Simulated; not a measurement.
# Meshes and cutoff for the phonons of Li2O (Fm-3m), part 3 of 3

Aim: how dense must the meshes and how high the cutoff be for the phonons of Li2O (Fm-3m)?

DFT PBE, scalar-relativistic, plane waves, PAW.

So far, highest frequency on the path or at a solved wavevector (cm⁻¹): step 3 (phonons on a q mesh) 714; step 4 (q mesh 2×2×2) 714; step 5 (k-mesh 9×9×9, q mesh 3×3×3) 711; step 10 (k-mesh 12×12×12, q mesh 2×2×2) 714. The relaxed cell has a = 4.626 Å (conventional setting).

**11. Comparing the runs**

Times are for 4 threads of Arm Neoverse V2, shared host. The series side by side:

```
no.    k-mesh  lowest mode on the q mesh (acoustic modes at Γ apart) (cm⁻¹)  highest frequency on the path or at a solved wavevector (cm⁻¹)   time  memory (GiB)
  1     6×6×6                                                         215.1                                                           714.4  5.7 s          0.38
  2     8×8×8                                                         215.1                                                           714.4    6 s          0.44
  3  12×12×12                                                         215.1                                                           714.4   15 s          0.64
```

The runs together. Table of phonon density of states by wavenumber; read off at these points; values in 1/cm⁻¹/cell:

```
wavenumber (cm⁻¹)    6×6×6  8×8×8 = 12×12×12
                5        0                 0
               35   1.0e-4            1.0e-4
               75   4.9e-4            4.9e-4
              105  0.00104           0.00104
              145  0.00219           0.00219
              175  0.00361            0.0036
              205  0.00601           0.00601
              235   0.0210            0.0210
              245   0.0170            0.0170
              265   0.0224            0.0224
              275   0.0215            0.0215
              305   0.0178            0.0178
              345   0.0202            0.0202
              375   0.0398            0.0398
              415   0.0218            0.0218
              435   0.0317            0.0317
              445   0.0214            0.0214
              475   0.0154            0.0154
              515   0.0135            0.0135
              545   0.0154            0.0154
              575   0.0176            0.0176
              615   0.0111            0.0111
              645   0.0114            0.0114
              685   0.0101            0.0101
              715   5.7e-4            5.7e-4
```

The runs together, line C_V. The C_V, 6×6×6 = 8×8×8 = 12×12×12 by temperature:

```
temperature (K)  C_V, 6×6×6 = 8×8×8 = 12×12×12 (J/mol-atom/K)
              0                                             0
             50                                          0.44
            100                                          3.84
            150                                          8.62
            200                                          12.7
            250                                          15.7
            300                                          17.9
            350                                          19.4
            400                                          20.5
            450                                          21.3
            500                                          21.9
            550                                          22.4
            600                                          22.8
            650                                          23.1
            700                                          23.3
            750                                          23.5
            800                                          23.7
            850                                          23.8
            900                                          23.9
            950                                          24.0
           1000                                          24.1
```

**12. Another cutoff, cutoff 170 eV, q mesh 2×2×2**

The cutoff is set to 170 eV on a small fixed q mesh.

input.yaml reads:

```yaml
crystal:
  lattice:
    - [0.0, 2.3130253884, 2.3130253884]
    - [2.3130253884, 0.0, 2.3130253884]
    - [2.3130253884, 2.3130253884, 0.0]
  atoms:
    - { symbol: Li, position: [0.25, 0.25, 0.25] }
    - { symbol: Li, position: [0.75, 0.75, 0.75] }
    - { symbol: O, position: [0.0, 0.0, 0.0] }
kpoints:
  mp_grid: { grid: [8, 8, 8] }
hamiltonian:
  xc: pbe
scf:
  occupations: { method: fixed }
output:
  eigenvalues: true
phonons:
  method: dfpt
  qmesh: [2, 2, 2]
  temperatures: { t_max: 1000, t_step: 50 }
  qpath:
    path:
      - [[0.0, 0.0, 0.0], [0.5, 0.0, 0.5], [0.625, 0.25, 0.625]]
      - [[0.375, 0.375, 0.75], [0.0, 0.0, 0.0], [0.5, 0.5, 0.5], [0.5, 0.25, 0.75], [0.5, 0.0, 0.5]]
    npoints: 10
basis:
  ecutwfc: 170
```

Run with:

```console
$ dft run input.yaml --threads 4 --pin off --max-ram 7168MiB --backend cpu --events-out ev --progress --plain --runs-dir out
```

Numbers of over 12 decimals in the logs are rounded to 6 here.

What it wrote:

```text
Warning: basis.ecutwfc = 170 eV is below the records' recommended 420 eV, and the density's cutoff is lower with it unless basis.ecutrho_ratio is high enough to keep the records' density cutoff: compare with a run at a higher cutoff
[...]
Crystal: 3 atoms, lattice volume = 24.750 Å³
Basis set: ecut = 170 eV, 137 PW (Γ), exchange–correlation on 30×30×30 points (8 copies of the dense FFT grid, shifted against one another)
Bands: 10, of which v1, the nominal top of the filled ones, is band 6 counted from 1 (5 counted from 0)
Symmetry: 48 space group operations
k-points: 29 of 512
[...]
SCF iter   1: F=—  HF=-968.246299 eV  |F-HF|=—  |Δ(HF+E_count)|=         —  Δρ=2.06e-1  dr2=5.57e0  ethr=1.77e-3  ⟨swp⟩=3.4  Hψ=1368  notcnv=0  defer=44
[...]
SCF iter   9: F=-966.325736 eV  HF=-966.325736 eV  |F-HF|=3.41e-13  |Δ(HF+E_count)|=  4.49e-11  Δρ=8.15e-8  dr2=8.99e-13  ethr=1.00e-12  ⟨swp⟩=4.4  Hψ=957  notcnv=0
SCF 1 converged in 9 iterations: F = -966.325736 eV  dr2 = 8.99e-13
[...]
k-points: 59 of 512 (irreducible under 8 space group operations, time reversal used)
[...]
SCF iter   2: F=-966.325736 eV  HF=-966.325736 eV  |F-HF|=7.96e-13  |Δ(HF+E_count)|=  3.53e-10  Δρ=6.94e-8  dr2=1.24e-12  ethr=1.00e-12  ⟨swp⟩=4.1  Hψ=2029  notcnv=0
SCF 2 converged in 2 iterations: F = -966.325736 eV  dr2 = 1.24e-12
[...]
SCF converged after 9 iterations
Free energy (F): -966.325736 eV
[...]
Internal energy: -966.325736 eV  (E = F + TS)
E sigma→0 (E₀):  -966.325736 eV
Fermi energy:    2.942979 eV
[...]
--- Band table (eV; the first three rows and the last of 29) ---
[...]
ASR residual: 5.501e-2 → 0.000e0 eV/Å²; symmetrization residual: 2.311e-7 eV/Å²
  ASR residual per site (eV/Å²): 2.78e-2 2.78e-2 5.50e-2
  Γ frequencies (cm⁻¹): 0.00 0.00 0.00 645.14 645.14 645.14 668.49 668.49 668.49
  Unit cell's response to a homogeneous field, on a k mesh of 8×8×8: 1 representative field direction (Σ response iterations 7)
  ε∞ (high-frequency dielectric tensor):
        3.077669    -0.000000    -0.000000
        0.000000     3.077669     0.000000
        0.000000    -0.000000     3.077669
  ε⁰ (static dielectric tensor): not given — the deck does not say what the cell's rigid motions are, and on a molecule in a box or a wire the rigid rotations would enter the sum over the modes at Γ. For a crystal or a slab, whose only rigid motions are the translations, set phonons.rigid_motions: translations.
  Born effective charges Z* (e; rows j = field, columns β = displacement):
    site 0:
         0.85507    0.00000    0.00000
        -0.00000    0.85507   -0.00000
         0.00000   -0.00000    0.85507
    site 1:
         0.85507    0.00000    0.00000
        -0.00000    0.85507   -0.00000
         0.00000   -0.00000    0.85507
    site 2:
        -1.71015   -0.00000   -0.00000
         0.00000   -1.71015    0.00000
         0.00000    0.00000   -1.71015
  Z* charge neutrality: 7.129e-4 e pre-enforcement
[...]
optical modes at Γ without the LO–TO term, one row a degenerate level:
      ω (cm⁻¹)  modes    IR ((D/Å)²/amu)
        645.14      3             0.0000
        668.49      3            27.2355
  optical modes at Γ + LO–TO along q̂ = [1.0000, 0.0000, 0.0000]:
      ω (cm⁻¹)  modes    IR ((D/Å)²/amu)
        645.14      3             0.0000
        668.49      2            18.1570
        837.31      1             9.0785
  optical modes at Γ + LO–TO along q̂ = [0.0000, 1.0000, 0.0000]:
      ω (cm⁻¹)  modes    IR ((D/Å)²/amu)
        645.14      3             0.0000
        668.49      2            18.1570
        837.31      1             9.0785
  optical modes at Γ + LO–TO along q̂ = [0.0000, 0.0000, 1.0000]:
      ω (cm⁻¹)  modes    IR ((D/Å)²/amu)
        645.14      3             0.0000
        668.49      2            18.1570
        837.31      1             9.0785
--- Phonons (arbitrary-q DFPT): 3 irreducible q on the 2×2×2 mesh ---
[...]
interpolated dispersion: 63 rows × 9 modes
[...]
```

Elapsed: 2.8 s, on 4 threads of Arm Neoverse V2, shared host; peak memory 0.34 GiB; 8.5 s of CPU time.

The run finished; it serves as a test, and its numbers are not taken as the result.

**13. Another cutoff, cutoff 230 eV, q mesh 2×2×2**

The cutoff is set to 230 eV on a small fixed q mesh.

Edit input.yaml of step 12 so:

```diff
@@ -27,2 +27,2 @@
 basis:
-  ecutwfc: 170
+  ecutwfc: 230
```

What it wrote:

```text
[...]
Crystal: 3 atoms, lattice volume = 24.750 Å³
Basis set: ecut = 230 eV, 181 PW (Γ), exchange–correlation on 36×36×36 points (8 copies of the dense FFT grid, shifted against one another)
Bands: 10, of which v1, the nominal top of the filled ones, is band 6 counted from 1 (5 counted from 0)
Symmetry: 48 space group operations
k-points: 29 of 512
[...]
SCF iter   1: F=—  HF=-976.751124 eV  |F-HF|=—  |Δ(HF+E_count)|=         —  Δρ=7.38e-2  dr2=5.27e-1  ethr=1.77e-3  ⟨swp⟩=3.7  Hψ=1393  notcnv=0  defer=43
[...]
SCF iter   8: F=-976.623298 eV  HF=-976.623298 eV  |F-HF|=4.55e-13  |Δ(HF+E_count)|=  1.71e-11  Δρ=6.20e-8  dr2=1.02e-12  ethr=1.00e-12  ⟨swp⟩=4.8  Hψ=971  notcnv=0
SCF 1 converged in 8 iterations: F = -976.623298 eV  dr2 = 1.02e-12
[...]
k-points: 59 of 512 (irreducible under 8 space group operations, time reversal used)
[...]
SCF iter   2: F=-976.623298 eV  HF=-976.623298 eV  |F-HF|=1.48e-12  |Δ(HF+E_count)|=  3.40e-10  Δρ=8.60e-8  dr2=1.70e-12  ethr=1.00e-12  ⟨swp⟩=4.3  Hψ=1996  notcnv=0
SCF 2 converged in 2 iterations: F = -976.623298 eV  dr2 = 1.70e-12
[...]
SCF converged after 8 iterations
Free energy (F): -976.623298 eV
[...]
Internal energy: -976.623298 eV  (E = F + TS)
E sigma→0 (E₀):  -976.623298 eV
Fermi energy:    3.126197 eV
[...]
--- Band table (eV; the first three rows and the last of 29) ---
[...]
ASR residual: 1.336e-4 → 0.000e0 eV/Å²; symmetrization residual: 1.116e-7 eV/Å²
  ASR residual per site (eV/Å²): 1.34e-4 1.34e-4 2.45e-5
  Γ frequencies (cm⁻¹): 0.00 0.00 0.00 416.79 416.79 416.79 512.87 512.87 512.87
[...]
ε∞ (high-frequency dielectric tensor):
        2.954536    -0.000000     0.000000
        0.000000     2.954536    -0.000000
        0.000000    -0.000000     2.954536
[...]
Born effective charges Z* (e; rows j = field, columns β = displacement):
    site 0:
         0.91711    0.00000    0.00000
        -0.00000    0.91711    0.00000
        -0.00000   -0.00000    0.91711
    site 1:
         0.91711    0.00000   -0.00000
        -0.00000    0.91711   -0.00000
        -0.00000   -0.00000    0.91711
    site 2:
        -1.83422   -0.00000    0.00000
         0.00000   -1.83422    0.00000
         0.00000    0.00000   -1.83422
  Z* charge neutrality: 1.932e-6 e pre-enforcement
[...]
optical modes at Γ without the LO–TO term, one row a degenerate level:
      ω (cm⁻¹)  modes    IR ((D/Å)²/amu)
        416.79      3            31.3308
        512.87      3             0.0000
  optical modes at Γ + LO–TO along q̂ = [1.0000, 0.0000, 0.0000]:
      ω (cm⁻¹)  modes    IR ((D/Å)²/amu)
        416.79      2            20.8872
        512.87      3             0.0000
        691.61      1            10.4436
  optical modes at Γ + LO–TO along q̂ = [0.0000, 1.0000, 0.0000]:
      ω (cm⁻¹)  modes    IR ((D/Å)²/amu)
        416.79      2            20.8872
        512.87      3             0.0000
        691.61      1            10.4436
  optical modes at Γ + LO–TO along q̂ = [0.0000, 0.0000, 1.0000]:
      ω (cm⁻¹)  modes    IR ((D/Å)²/amu)
        416.79      2            20.8872
        512.87      3             0.0000
        691.61      1            10.4436
--- Phonons (arbitrary-q DFPT): 3 irreducible q on the 2×2×2 mesh ---
[...]
interpolated dispersion: 63 rows × 9 modes
[...]
```

Wall time 3.7 s (4 threads); peak memory 0.36 GiB; 12 s of CPU time.

The run finished; it serves as a test, and its numbers are not taken as the result.

**14. Another cutoff, cutoff 290 eV, q mesh 2×2×2**

The cutoff is set to 290 eV on a small fixed q mesh.

Edit input.yaml of step 13 so:

```diff
@@ -27,2 +27,2 @@
 basis:
-  ecutwfc: 230
+  ecutwfc: 290
```

What it wrote:

```text
[...]
Crystal: 3 atoms, lattice volume = 24.750 Å³
Basis set: ecut = 290 eV, 283 PW (Γ), exchange–correlation on 40×40×40 points (8 copies of the dense FFT grid, shifted against one another)
Bands: 10, of which v1, the nominal top of the filled ones, is band 6 counted from 1 (5 counted from 0)
Symmetry: 48 space group operations
k-points: 29 of 512
[...]
SCF iter   1: F=—  HF=-979.235433 eV  |F-HF|=—  |Δ(HF+E_count)|=         —  Δρ=2.13e-2  dr2=3.22e-2  ethr=1.77e-3  ⟨swp⟩=3.9  Hψ=1499  notcnv=0  defer=39
[...]
SCF iter   8: F=-979.236407 eV  HF=-979.236407 eV  |F-HF|=4.55e-13  |Δ(HF+E_count)|=  2.90e-11  Δρ=2.24e-8  dr2=1.03e-13  ethr=1.00e-12  ⟨swp⟩=5.2  Hψ=1301  notcnv=0
SCF 1 converged in 8 iterations: F = -979.236407 eV  dr2 = 1.03e-13
[...]
k-points: 59 of 512 (irreducible under 8 space group operations, time reversal used)
[...]
SCF iter   3: F=-979.236407 eV  HF=-979.236407 eV  |F-HF|=5.91e-12  |Δ(HF+E_count)|=  1.25e-11  Δρ=2.16e-7  dr2=8.05e-12  ethr=1.00e-12  ⟨swp⟩=1.0  Hψ=1416  notcnv=0
SCF 2 converged in 3 iterations: F = -979.236407 eV  dr2 = 8.05e-12
[...]
SCF converged after 8 iterations
Free energy (F): -979.236407 eV
[...]
Internal energy: -979.236407 eV  (E = F + TS)
E sigma→0 (E₀):  -979.236407 eV
Fermi energy:    2.893351 eV
[...]
--- Band table (eV; the first three rows and the last of 29) ---
[...]
ASR residual: 1.486e-4 → 0.000e0 eV/Å²; symmetrization residual: 2.482e-7 eV/Å²
  ASR residual per site (eV/Å²): 1.49e-4 1.49e-4 9.76e-5
  Γ frequencies (cm⁻¹): 0.00 0.00 0.00 395.23 395.23 395.23 508.36 508.36 508.36
[...]
ε∞ (high-frequency dielectric tensor):
        2.918848    -0.000000     0.000000
        0.000000     2.918848    -0.000000
       -0.000000     0.000000     2.918848
[...]
Born effective charges Z* (e; rows j = field, columns β = displacement):
    site 0:
         0.90407    0.00000   -0.00000
        -0.00000    0.90407    0.00000
         0.00000   -0.00000    0.90407
    site 1:
         0.90407    0.00000   -0.00000
        -0.00000    0.90407    0.00000
         0.00000   -0.00000    0.90407
    site 2:
        -1.80814   -0.00000    0.00000
         0.00000   -1.80814   -0.00000
         0.00000    0.00000   -1.80814
  Z* charge neutrality: 5.698e-6 e pre-enforcement
[...]
optical modes at Γ without the LO–TO term, one row a degenerate level:
      ω (cm⁻¹)  modes    IR ((D/Å)²/amu)
        395.23      3            30.4462
        508.36      3             0.0000
  optical modes at Γ + LO–TO along q̂ = [1.0000, 0.0000, 0.0000]:
      ω (cm⁻¹)  modes    IR ((D/Å)²/amu)
        395.23      2            20.2975
        508.36      3             0.0000
        675.16      1            10.1487
  optical modes at Γ + LO–TO along q̂ = [0.0000, 1.0000, 0.0000]:
      ω (cm⁻¹)  modes    IR ((D/Å)²/amu)
        395.23      2            20.2975
        508.36      3             0.0000
        675.16      1            10.1487
  optical modes at Γ + LO–TO along q̂ = [0.0000, 0.0000, 1.0000]:
      ω (cm⁻¹)  modes    IR ((D/Å)²/amu)
        395.23      2            20.2975
        508.36      3             0.0000
        675.16      1            10.1487
--- Phonons (arbitrary-q DFPT): 3 irreducible q on the 2×2×2 mesh ---
[...]
interpolated dispersion: 63 rows × 9 modes
[...]
```

Elapsed: 4.1 s, on 4 threads; peak memory 0.38 GiB.

The run finished; it serves as a test, and its numbers are not taken as the result.

**15. Another cutoff, cutoff 360 eV, q mesh 2×2×2**

The cutoff is set to 360 eV on a small fixed q mesh.

Edit input.yaml of step 14 so:

```diff
@@ -27,2 +27,2 @@
 basis:
-  ecutwfc: 290
+  ecutwfc: 360
```

What it wrote:

```text
[...]
Crystal: 3 atoms, lattice volume = 24.750 Å³
Basis set: ecut = 360 eV, 387 PW (Γ), exchange–correlation on 48×48×48 points (8 copies of the dense FFT grid, shifted against one another)
Bands: 10, of which v1, the nominal top of the filled ones, is band 6 counted from 1 (5 counted from 0)
Symmetry: 48 space group operations
k-points: 29 of 512
[...]
ω (cm⁻¹)  modes    IR ((D/Å)²/amu)
[...]
692.14      1            10.1730
  optical modes at Γ + LO–TO along q̂ = [0.0000, 0.0000, 1.0000]:
      ω (cm⁻¹)  modes    IR ((D/Å)²/amu)
        422.35      2            20.3461
        519.59      3             0.0000
        692.14      1            10.1730
--- Phonons (arbitrary-q DFPT): 3 irreducible q on the 2×2×2 mesh ---
[...]
interpolated dispersion: 63 rows × 9 modes
[...]
[key lines of the parts left out:]
SCF converged after 9 iterations
Free energy (F): -979.801920 eV
Fermi energy:    2.901950 eV
```

It took 5.2 s on 4 threads; peak memory 0.39 GiB; 18 s of CPU time.

Frequencies (cm⁻¹) solved at each irreducible wavevector; negative means imaginary. Frequencies by wavevector, by row:

```
q in reciprocal lattice units  star  mode 1  mode 2  mode 3  mode 4  mode 5  mode 6  mode 7  mode 8  mode 9
                        0 0 0     1       0       0       0   422.4   422.4   422.4   519.6   519.6   519.6
                     0 0 -0.5     4   273.9   273.9   392.4   440.3   440.3     453     453   553.4   557.5
                  0 -0.5 -0.5     3   215.1   260.6   260.6   354.8   354.8     457   573.6   573.6   714.6
```

The highest optical mode at the zone centre (no LO-TO term) is 519.6 cm⁻¹, +0.2 cm⁻¹ against the base run.

**16. Another cutoff, cutoff 550 eV, q mesh 2×2×2**

The cutoff is set to 550 eV on a small fixed q mesh.

Edit input.yaml of step 15 so:

```diff
@@ -27,2 +27,2 @@
 basis:
-  ecutwfc: 360
+  ecutwfc: 550
```

What it wrote:

```text
[...]
Crystal: 3 atoms, lattice volume = 24.750 Å³
Basis set: ecut = 550 eV, 725 PW (Γ), exchange–correlation on 54×54×54 points (8 copies of the dense FFT grid, shifted against one another)
Bands: 10, of which v1, the nominal top of the filled ones, is band 6 counted from 1 (5 counted from 0)
Symmetry: 48 space group operations
k-points: 29 of 512
[...]
ω (cm⁻¹)  modes    IR ((D/Å)²/amu)
[...]
692.12      1            10.1738
  optical modes at Γ + LO–TO along q̂ = [0.0000, 0.0000, 1.0000]:
      ω (cm⁻¹)  modes    IR ((D/Å)²/amu)
        422.35      2            20.3477
        519.46      3             0.0000
        692.12      1            10.1738
--- Phonons (arbitrary-q DFPT): 3 irreducible q on the 2×2×2 mesh ---
[...]
interpolated dispersion: 63 rows × 9 modes
[...]
[key lines of the parts left out:]
SCF converged after 10 iterations
Free energy (F): -979.868366 eV
Fermi energy:    2.902559 eV
```

It took 7.4 s on 4 threads; peak memory 0.45 GiB; 27 s of CPU time.

The highest optical mode at the zone centre (no LO-TO term) is 519.5 cm⁻¹, +0.0 cm⁻¹ against the base run.

**17. Summary of results**

```
mean frequency, q mesh 2×2×2                                             : 419 cm⁻¹
mean frequency, q mesh 3×3×3                                             : 419 cm⁻¹
highest optical mode at the zone centre (no LO-TO term), k-mesh 2×2×2    : 523 cm⁻¹
highest optical mode at the zone centre (no LO-TO term), k-mesh 4×4×4    : 520 cm⁻¹
highest optical mode at the zone centre (no LO-TO term), k-mesh 6×6×6    : 519 cm⁻¹
highest optical mode at the zone centre (no LO-TO term), k-mesh 8×8×8    : 519 cm⁻¹
highest optical mode at the zone centre (no LO-TO term), k-mesh 12×12×12 : 519 cm⁻¹
highest optical mode at the zone centre (no LO-TO term), cutoff 170 eV   : 668 cm⁻¹
highest optical mode at the zone centre (no LO-TO term), cutoff 230 eV   : 513 cm⁻¹
highest optical mode at the zone centre (no LO-TO term), cutoff 290 eV   : 508 cm⁻¹
highest optical mode at the zone centre (no LO-TO term), cutoff 360 eV   : 520 cm⁻¹
highest optical mode at the zone centre (no LO-TO term), cutoff 550 eV   : 519 cm⁻¹
```

**Reading.** Over the whole q mesh series, coarse runs included, the mean frequency runs from 419.1 to 419.4 cm⁻¹; from 2×2×2 on it stays within 0.3 cm⁻¹ of the finest run (4×4×4), against a tolerance of 4.2. The k mesh changes along this series too, so part of the change is its. Over the whole k mesh series, coarse runs included, the lowest mode on the q mesh (acoustic modes at Γ apart) runs from 140.0 to 215.1 cm⁻¹; from 4×4×4 on all solved modes stay within 0.9 cm⁻¹ of the finest run (12×12×12), against a tolerance of 7.1. Over the whole cutoff series, coarse runs included, the lowest mode on the q mesh (acoustic modes at Γ apart) runs from 185.3 to 306.2 cm⁻¹; from 360 eV on all solved modes stay within 3.0 cm⁻¹ of the finest run (550 eV), against a tolerance of 7.1. All runs share the cell relaxed at the base settings, which is not exactly at rest under another k mesh or cutoff. The program warns that the interpolation holds no quadrupole term, so branches close to Γ can be off in this crystal. These are harmonic frequencies at zero temperature: anharmonic shifts, linewidths and thermal expansion are left out.

[Logs are printed without paths, hosts, clocks, repeated set-up lines and the standing remarks that a program may print on its own settings, such as how far it seeks lower states.]

[Hosts, paths, dates, database ids (printed as entryN), source tags and the programs' standing remarks are cut or masked in the printed files.]
